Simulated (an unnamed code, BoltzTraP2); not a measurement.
**Strain and the band edges of N**

Aim: how do the band edges of N move and split under small strains? The cell was relaxed beforehand at this level; its volume lies 23.2 % under that of the starting entry.

Calculated with the unnamed code; DFT LDA, scalar-relativistic, plane waves, PAW.

### 1. The starting structure

Symmetry: P4_2/mnm, No. 136, tetragonal system. Conventional cell: a = 3.730 Å, b = 3.730 Å, c = 4.944 Å, α = 90.00°, β = 90.00°, γ = 90.00°. Nearest to N lie 1 N at 1.09 Å.

Coordinates:

```xyz
4
Lattice="3.7300 0.0000 0.0000 0.0000 3.7300 0.0000 0.0000 0.0000 4.9444" Properties=species:S:1:pos:R:3 pbc="T T T"
N     3.3434    3.3434    0.0000
N     2.2516    1.4784    2.4722
N     0.3866    0.3866    0.0000
N     1.4784    2.2516    2.4722
```

### 2. Tighter thresholds

The runs that follow take small differences, which need a base closer to rest than an ordinary relaxation gives.

Contents of input.yaml:

```yaml
crystal:
  lattice:
    - [3.729988678, 0.0, 0.0]
    - [0.0, 3.729988678, 0.0]
    - [0.0, 0.0, 4.9444108589]
  atoms:
    - { symbol: "N", position: [0.8963441901, 0.8963441901, 0.0] }
    - { symbol: "N", position: [0.6036558099, 0.3963441901, 0.5] }
    - { symbol: "N", position: [0.1036558099, 0.1036558099, 0.0] }
    - { symbol: "N", position: [0.3963441901, 0.6036558099, 0.5] }
kpoints:
  mp_grid: { grid: [6, 6, 6] }
hamiltonian:
  xc: lda
scf:
  occupations: { method: fixed }
output:
  forces: true
  stress: true
  eigenvalues: true
relax:
  adjacent_minimum: "off"
  f_tol: 0.001
  max_steps: 60
  cell: { stress_tol: 0.01 }
```

Started as:

```sh
> dft run input.yaml --threads 2 --pin off --max-ram 5120MiB --backend cpu --events-out ev --progress --plain --runs-dir out
```

Numbers of over 12 decimals in the logs are rounded to 6 here.

What it wrote:

```text
Engine: dft, aarch64-unknown-linux-gnu
Pseudopotentials: kind: paw
Pseudopotential: N, paw, valence charge 5, recommended cutoff 420 eV (normal), N.paw
Functional definition: SPW92
  exchange = slater_x
  correlation = pw_c
Crystal: 4 atoms, lattice volume = 68.791 Å³
Basis set: ecut = 420 eV, 1337 PW (Γ)
[...]
F+E_penalty+E_count = -1494.56668034 eV   max|allowed force component| = 5.792e-5 eV/Å   (the final SCF, on the basis selected at the relaxed cell)
  cell:  # Å, volume = 68.4513 Å³
    - [3.714975, 0, 0.0]
    - [0, 3.714975, 0.0]
    - [0.0, 0.0, 4.959866]
  atoms:
    - { symbol: N, position: [0.895926, 0.895926, 0.0] }
    - { symbol: N, position: [0.604074, 0.395926, 0.5] }
    - { symbol: N, position: [0.104074, 0.104074, 0.0] }
    - { symbol: N, position: [0.395926, 0.604074, 0.5] }
[key lines of the parts left out:]
SCF converged after 4 iterations
Free energy (F): -1494.566680 eV
Fermi energy:    -4.129056 eV
P = ⅓ Tr σ = -0.0030 GPa (-0.030 kbar)
```

Run time: 9.9 s. Hardware: 2 threads of Arm Neoverse V2, shared host; peak memory 0.31 GiB; 19 s of CPU time.

The steps of the relaxation:

| step | energy less that of the first step (eV) | largest force component (eV/Å) | pressure (GPa) | volume (Å³) |
| --- | --- | --- | --- | --- |
| 1 | 0.0000 | 0.0008 | -0.03 | 68.79 |
| 2 | -0.0006 | 0.0004 | 0.00 | 68.64 |
| 3 | -0.0008 | 0.0000 | 0.01 | 68.59 |
| 4 | -0.0007 | 0.0039 | 0.01 | 68.62 |
| 5 | -0.0007 | 0.0033 | -0.01 | 68.61 |
| 6 | -0.0007 | 0.0000 | 0.00 | 68.61 |
| 7* | 0.0002 | 0.0006 | -0.02 | 68.61 |
| 8 | -0.0002 | 0.0004 | -0.01 | 68.52 |
| 9* | 0.0001 | 0.0002 | -0.01 | 68.52 |
| 10 | -0.0002 | 0.0002 | 0.00 | 68.45 |
| 11* | 0.0000 | 0.0001 | 0.00 | 68.45 |

Relaxation steps marked * repeat the geometry before them on a plane-wave basis chosen anew for their cell, so energy and pressure can jump there.

Forces are held to the 16 operations that the run works with; a distortion that breaks them can't arise in this run.

| conventional cell, symmetrised | before | after | change |
| --- | --- | --- | --- |
| a (Å) | 3.730 | 3.715 | -0.4 % |
| b (Å) | 3.730 | 3.715 | -0.4 % |
| c (Å) | 4.944 | 4.960 | +0.3 % |
| volume (Å³/atom) | 17.20 | 17.11 | -0.5 % |

Numbers from this step:

```
free energy                         : -1494.5667 eV
pressure                            : -0.003045 GPa
energy per atom                     : -373.6417 eV
volume per atom                     : 17.11 Å³
VBM k                               : -0.5, -0.5, -0.5
CBM k                               : 0, 0, 0
gap on the ground-state mesh        : 6.173 eV
direct gap on the ground-state mesh : 6.636 eV
```

### 3. Curvature at the band edges

The curvature is taken from levels at small steps around each extremum, in 13 directions and at two step lengths.

Contents of input.yaml:

```yaml
crystal:
  lattice:
    - [3.7149753641, 0.0, 0.0]
    - [0.0, 3.7149753641, 0.0]
    - [0.0, 0.0, 4.959865519]
  atoms:
    - { symbol: "N", position: [0.8959259752, 0.8959259752, 0.0] }
    - { symbol: "N", position: [0.6040740248, 0.3959259752, 0.5] }
    - { symbol: "N", position: [0.1040740248, 0.1040740248, 0.0] }
    - { symbol: "N", position: [0.3959259752, 0.6040740248, 0.5] }
kpoints:
  mp_grid: { grid: [6, 6, 6] }
hamiltonian:
  xc: lda
scf:
  occupations: { method: gaussian, width: 0.01 }
  n_extra_bands: 10
output:
  eigenvalues: true
  eigenstates:
    kpoints:
      - [0.0, 0.0, 0.0]
      - [0.004730054, 0.0, 0.0]
      - [0.0, 0.004730054, 0.0]
      - [0.0, 0.0, 0.006315097]
      - [0.003344653, 0.003344653, 0.0]
      - [0.003344653, -0.003344653, 0.0]
      - [0.003344653, 0.0, 0.004465448]
      - [0.003344653, 0.0, -0.004465448]
      [... 98 more points cut here ...]
checkpoint:
  read: start.run
  write: ck
  compress: false
  write_wavefunctions: false
  write_every: 100000
```

What it wrote:

```text
[...]
Crystal: 4 atoms, lattice volume = 68.451 Å³
Basis set: ecut = 420 eV, 1337 PW (Γ)
Bands: 20, of which v1, the nominal top of the filled ones, is band 10 counted from 1 (9 counted from 0)
Symmetry: 16 space group operations
[...]
k-points: 40 of 216
[...]
--- Band table (eV; the first three rows and the last of 40) ---
  k-point 0: bands = [... 6 lower, -5.6832, -5.6832, -5.5677, -4.5927, 2.0438, 3.3343, 3.9750, 3.9750, ... 6 higher]
  k-point 1: bands = [... 6 lower, -5.6964, -5.6964, -5.3319, -4.6043, 2.1185, 3.2335, 3.9751, 3.9751, ... 6 higher]
  k-point 2: bands = [... 6 lower, -5.7233, -5.7233, -5.0251, -4.6590, 2.3296, 2.9699, 3.9742, 3.9742, ... 6 higher]
  k-point 39: bands = [... 6 lower, -6.1142, -6.1142, -4.1291, -4.1291, 3.3573, 3.3573, 4.8802, 4.8802, ... 6 higher]
[key lines of the parts left out:]
SCF converged after 2 iterations
Free energy (F): -1494.566680 eV
Fermi energy:    -1.042638 eV
```

Elapsed: 3.2 s, on 2 threads; peak memory 0.3 GiB.

Numbers from this step:

| Quantity | Value |
| --- | --- |
| gap | 6.173 eV |
| least direct gap at the extrema | 6.636 eV |

Principal masses from central differences at 0.008 and 0.03 1/Å; none where several bands meet, where no mass tensor could be fitted or where the gap at the point is too small for a parabola. Band extrema:

| band | point | k1 | k2 | k3 | valleys in the zone | degeneracy | E - E_VBM (eV) | direct gap there (eV) | m1 (m_e) | m2 (m_e) | m3 (m_e) | DOS mass of one valley (m_e) | conductivity mass (m_e) | non-parabolicity (1/eV) |
| --- | --- | --- | --- | --- | --- | --- | --- | --- | --- | --- | --- | --- | --- | --- |
| conduction | Γ | 0 | 0 | 0 | 1 | 1 | 6.173 | 6.636 | 0.862 | 0.862 | 2.24 | 1.18 | 1.08 | - |
| valence | A | -0.5 | -0.5 | -0.5 | 1 | 2 | 0 | 7.486 | - | - | - | - | - | - |

The refined gap is 6.173 eV, within a few meV of the value on the ground-state mesh.

### 4. Strained cell: uniform, +0.5 %

Uniform scaling of the cell gives the volume potentials and the stiffness against it.

The cell differs from the one that the last finished run ended in (a 3.715 → 3.734 Å, b 3.715 → 3.734 Å, c 4.960 → 4.985 Å).

Contents of input.yaml:

```yaml
crystal:
  lattice:
    - [3.7335502409, 0.0, 0.0]
    - [0.0, 3.7335502409, 0.0]
    - [0.0, 0.0, 4.9846648466]
  atoms:
    - { symbol: "N", position: [0.8959259752, 0.8959259752, 0.0] }
    - { symbol: "N", position: [0.6040740248, 0.3959259752, 0.5] }
    - { symbol: "N", position: [0.1040740248, 0.1040740248, 0.0] }
    - { symbol: "N", position: [0.3959259752, 0.6040740248, 0.5] }
kpoints:
  mp_grid: { grid: [6, 6, 4] }
hamiltonian:
  xc: lda
scf:
  occupations: { method: gaussian, width: 0.01 }
  n_extra_bands: 8
output:
  forces: true
  stress: true
  eigenvalues: true
  eigenstates: { kpoints: [[0.0, 0.0, 0.0], [0.5, 0.5, 0.5]] }
  write_potential: true
  volumetric_format: npy
relax:
  adjacent_minimum: "off"
  f_tol: 0.002
  max_steps: 30
```

What it wrote:

```text
[...]
--- Relaxed structure (4 steps of the walk, 4 accepted, 0 SCFs on fresh bases) ---
  F+E_penalty+E_count = -1494.56610359 eV   max|allowed force component| = 9.184e-4 eV/Å
  atoms:
    - { symbol: N, position: [0.896441, 0.896441, 0.0] }
    - { symbol: N, position: [0.603559, 0.396441, 0.5] }
    - { symbol: N, position: [0.103559, 0.103559, 0.0] }
    - { symbol: N, position: [0.396441, 0.603559, 0.5] }
[key lines of the parts left out:]
SCF converged after 3 iterations
Free energy (F): -1494.566104 eV
Fermi energy:    -1.121607 eV
P = ⅓ Tr σ = -0.0853 GPa (-0.853 kbar)
```

Run time: 3.3 s. Hardware: 2 threads; peak memory 0.3 GiB; 6.5 s of CPU time.

Step by step:

| step | energy less that of the first step (eV) | largest force component (eV/Å) |
| --- | --- | --- |
| 1 | 0.0000 | 0.5509 |
| 2 | -0.0042 | 0.0508 |
| 3 | -0.0043 | 0.0011 |
| 4 | -0.0043 | 0.0009 |

Forces are held to the 16 operations that the run works with; a distortion that breaks them can't arise in this run.

A gap read on the k-mesh alone can miss the band edges.

From the run's Fermi level; bands 1 to 10 are filled. Levels at the listed points:

| k1 | k2 | k3 | band 8 (eV) | band 9 (eV) | band 10 (eV) | band 11 (eV) | band 12 (eV) | band 13 (eV) |
| --- | --- | --- | --- | --- | --- | --- | --- | --- |
| 0 | 0 | 0 | -4.665 | -4.551 | -3.557 | 3.11 | 4.375 | 5.001 |
| 0.5 | 0.5 | 0.5 | -5.078 | -3.11 | -3.11 | 4.392 | 4.392 | 5.884 |

The pressure is -0.09 GPa.

### 5. Strained cell: uniform, -0.5 %

The same strain reversed: the difference of the two runs gives the linear term.

The cell differs from the one that the last finished run ended in (a 3.734 → 3.696 Å, b 3.734 → 3.696 Å, c 4.985 → 4.935 Å).

Changes to input.yaml since step 4:

```diff
@@ -2,5 +2,5 @@
   lattice:
-    - [3.7335502409, 0.0, 0.0]
-    - [0.0, 3.7335502409, 0.0]
-    - [0.0, 0.0, 4.9846648466]
+    - [3.6964004872, 0.0, 0.0]
+    - [0.0, 3.6964004872, 0.0]
+    - [0.0, 0.0, 4.9350661914]
   atoms:
```

What it wrote:

```text
[...]
Crystal: 4 atoms, lattice volume = 67.430 Å³
Basis set: ecut = 420 eV, 1321 PW (Γ)
Bands: 18, of which v1, the nominal top of the filled ones, is band 10 counted from 1 (9 counted from 0)
Symmetry: 16 space group operations
[...]
k-points: 30 of 144
[...]
--- Relaxed structure (4 steps of the walk, 4 accepted, 0 SCFs on fresh bases) ---
  F+E_penalty+E_count = -1494.56587934 eV   max|allowed force component| = 5.242e-4 eV/Å
  atoms:
    - { symbol: N, position: [0.895404, 0.895404, 0] }
    - { symbol: N, position: [0.604596, 0.395404, 0.5] }
    - { symbol: N, position: [0.104596, 0.104596, 0] }
    - { symbol: N, position: [0.395404, 0.604596, 0.5] }
[key lines of the parts left out:]
SCF converged after 3 iterations
Free energy (F): -1494.565879 eV
Fermi energy:    -0.961982 eV
P = ⅓ Tr σ = 0.0907 GPa (0.907 kbar)
```

Elapsed: 3.3 s, on 2 threads; peak memory 0.3 GiB.

Step by step:

| step | energy less that of the first step (eV) | largest force component (eV/Å) |
| --- | --- | --- |
| 1 | 0.0000 | 0.5731 |
| 2 | -0.0043 | 0.0602 |
| 3 | -0.0044 | 0.0004 |
| 4 | -0.0044 | 0.0005 |

Forces are held to the 16 operations that the run works with; a distortion that breaks them can't arise in this run.

From the run's Fermi level; bands 1 to 10 are filled. Levels at the listed points:

| k1 | k2 | k3 | band 8 (eV) | band 9 (eV) | band 10 (eV) | band 11 (eV) | band 12 (eV) | band 13 (eV) |
| --- | --- | --- | --- | --- | --- | --- | --- | --- |
| 0 | 0 | 0 | -4.615 | -4.498 | -3.543 | 3.062 | 4.38 | 5.035 |
| 0.5 | 0.5 | 0.5 | -5.065 | -3.062 | -3.062 | 4.409 | 4.409 | 5.962 |

The pressure is 0.09 GPa.

### 6. Strained cell: along x, +0.5 %

A stretch along x gives the potentials and stresses for that axis.

The cell differs from the one that the last finished run ended in (a 3.696 → 3.734 Å, b 3.696 → 3.715 Å, c 4.935 → 4.960 Å).

Changes to input.yaml since step 5:

```diff
@@ -2,5 +2,5 @@
   lattice:
-    - [3.6964004872, 0.0, 0.0]
-    - [0.0, 3.6964004872, 0.0]
-    - [0.0, 0.0, 4.9350661914]
+    - [3.7335502409, 0.0, 0.0]
+    - [0.0, 3.7149753641, 0.0]
+    - [0.0, 0.0, 4.959865519]
   atoms:
```

What it wrote:

```text
[...]
Crystal: 4 atoms, lattice volume = 68.794 Å³
Basis set: ecut = 420 eV, 1337 PW (Γ)
Bands: 18, of which v1, the nominal top of the filled ones, is band 10 counted from 1 (9 counted from 0)
Symmetry: 8 space group operations
[...]
k-points: 48 of 144
[...]
--- Relaxed structure (6 steps of the walk, 4 accepted, 0 SCFs on fresh bases) ---
  F+E_penalty+E_count = -1494.56647121 eV   max|allowed force component| = 3.227e-4 eV/Å
  atoms:
    - { symbol: N, position: [0.895809, 0.896567, 0.0] }
    - { symbol: N, position: [0.604191, 0.396567, 0.5] }
    - { symbol: N, position: [0.104191, 0.103433, 0.0] }
    - { symbol: N, position: [0.395809, 0.603433, 0.5] }
[key lines of the parts left out:]
SCF converged after 5 iterations
Free energy (F): -1494.566471 eV
Fermi energy:    -1.070140 eV
P = ⅓ Tr σ = -0.0275 GPa (-0.275 kbar)
```

The job ended after 8.6 s (2 threads; peak memory 0.32 GiB).

Relaxation path:

| step | energy less that of the first step (eV) | largest force component (eV/Å) |
| --- | --- | --- |
| 1 | 0.0000 | 0.2794 |
| 2 | -0.0010 | 0.0235 |
| 3 | -0.0010 | 0.0083 |
| 4 | -0.0010 | 0.0228 |
| 5 | -0.0010 | 0.0090 |
| 6 | -0.0011 | 0.0003 |

Relaxation steps 3, 5 were tried and not accepted.

The run keeps the 8 symmetry operations that it works with, so distortions that break them were not tested.

From the run's Fermi level; bands 1 to 10 are filled. Levels at the listed points:

| k1 | k2 | k3 | band 8 (eV) | band 9 (eV) | band 10 (eV) | band 11 (eV) | band 12 (eV) | band 13 (eV) |
| --- | --- | --- | --- | --- | --- | --- | --- | --- |
| 0 | 0 | 0 | -4.646 | -4.532 | -3.546 | 3.095 | 4.385 | 4.995 |
| 0.5 | 0.5 | 0.5 | -5.074 | -3.095 | -3.095 | 4.4 | 4.4 | 5.905 |

The relaxation ends 0.3 meV an atom lower, with a largest force component of 3.2e-4 eV/Å.

### 7. Strained cell: along x, -0.5 %

The opposite sign, so that central differences cancel the even orders.

The cell differs from the one that the last finished run ended in (a 3.734 → 3.696 Å).

Changes to input.yaml since step 6:

```diff
@@ -2,3 +2,3 @@
   lattice:
-    - [3.7335502409, 0.0, 0.0]
+    - [3.6964004872, 0.0, 0.0]
     - [0.0, 3.7149753641, 0.0]
```

What it wrote:

```text
[...]
Crystal: 4 atoms, lattice volume = 68.109 Å³
Basis set: ecut = 420 eV, 1333 PW (Γ)
Bands: 18, of which v1, the nominal top of the filled ones, is band 10 counted from 1 (9 counted from 0)
Symmetry: 8 space group operations
[...]
k-points: 48 of 144
[...]
--- Relaxed structure (6 steps of the walk, 4 accepted, 0 SCFs on fresh bases) ---
  F+E_penalty+E_count = -1494.56640902 eV   max|allowed force component| = 7.039e-4 eV/Å
  atoms:
    - { symbol: N, position: [0.896037, 0.895299, 0.0] }
    - { symbol: N, position: [0.603963, 0.395299, 0.500000] }
    - { symbol: N, position: [0.103963, 0.104701, 0.0] }
    - { symbol: N, position: [0.396037, 0.604701, 0.500000] }
[key lines of the parts left out:]
SCF converged after 5 iterations
Free energy (F): -1494.566409 eV
Fermi energy:    -1.014665 eV
P = ⅓ Tr σ = 0.0304 GPa (0.304 kbar)
```

Elapsed: 8.8 s, on 2 threads; peak memory 0.32 GiB; 17 s of CPU time.

Relaxation path:

| step | energy less that of the first step (eV) | largest force component (eV/Å) |
| --- | --- | --- |
| 1 | 0.0000 | 0.2860 |
| 2 | -0.0010 | 0.0385 |
| 3 | -0.0010 | 0.0411 |
| 4 | -0.0010 | 0.0378 |
| 5 | -0.0010 | 0.0430 |
| 6 | -0.0011 | 0.0007 |

Relaxation steps 3, 5 were tried and not accepted.

The run keeps the 8 symmetry operations that it works with, so distortions that break them were not tested.

From the run's Fermi level; bands 1 to 10 are filled. Levels at the listed points:

| k1 | k2 | k3 | band 8 (eV) | band 9 (eV) | band 10 (eV) | band 11 (eV) | band 12 (eV) | band 13 (eV) |
| --- | --- | --- | --- | --- | --- | --- | --- | --- |
| 0 | 0 | 0 | -4.628 | -4.518 | -3.555 | 3.078 | 4.37 | 5.006 |
| 0.5 | 0.5 | 0.5 | -5.069 | -3.078 | -3.078 | 4.4 | 4.4 | 5.939 |

The relaxation ends 0.3 meV an atom lower, with a largest force component of 7.0e-4 eV/Å.

(Part 1 of 2 ends here.)

[Launcher and loader lines and one remark on files are left out of these logs.]

[Logs are printed without paths, hosts, clocks, repeated set-up lines and the standing remarks that a program may print on its own settings, such as how far it seeks lower states.]

[Hosts, paths, dates, database ids (printed as entryN), source tags and the programs' standing remarks are cut or masked in the printed files.]
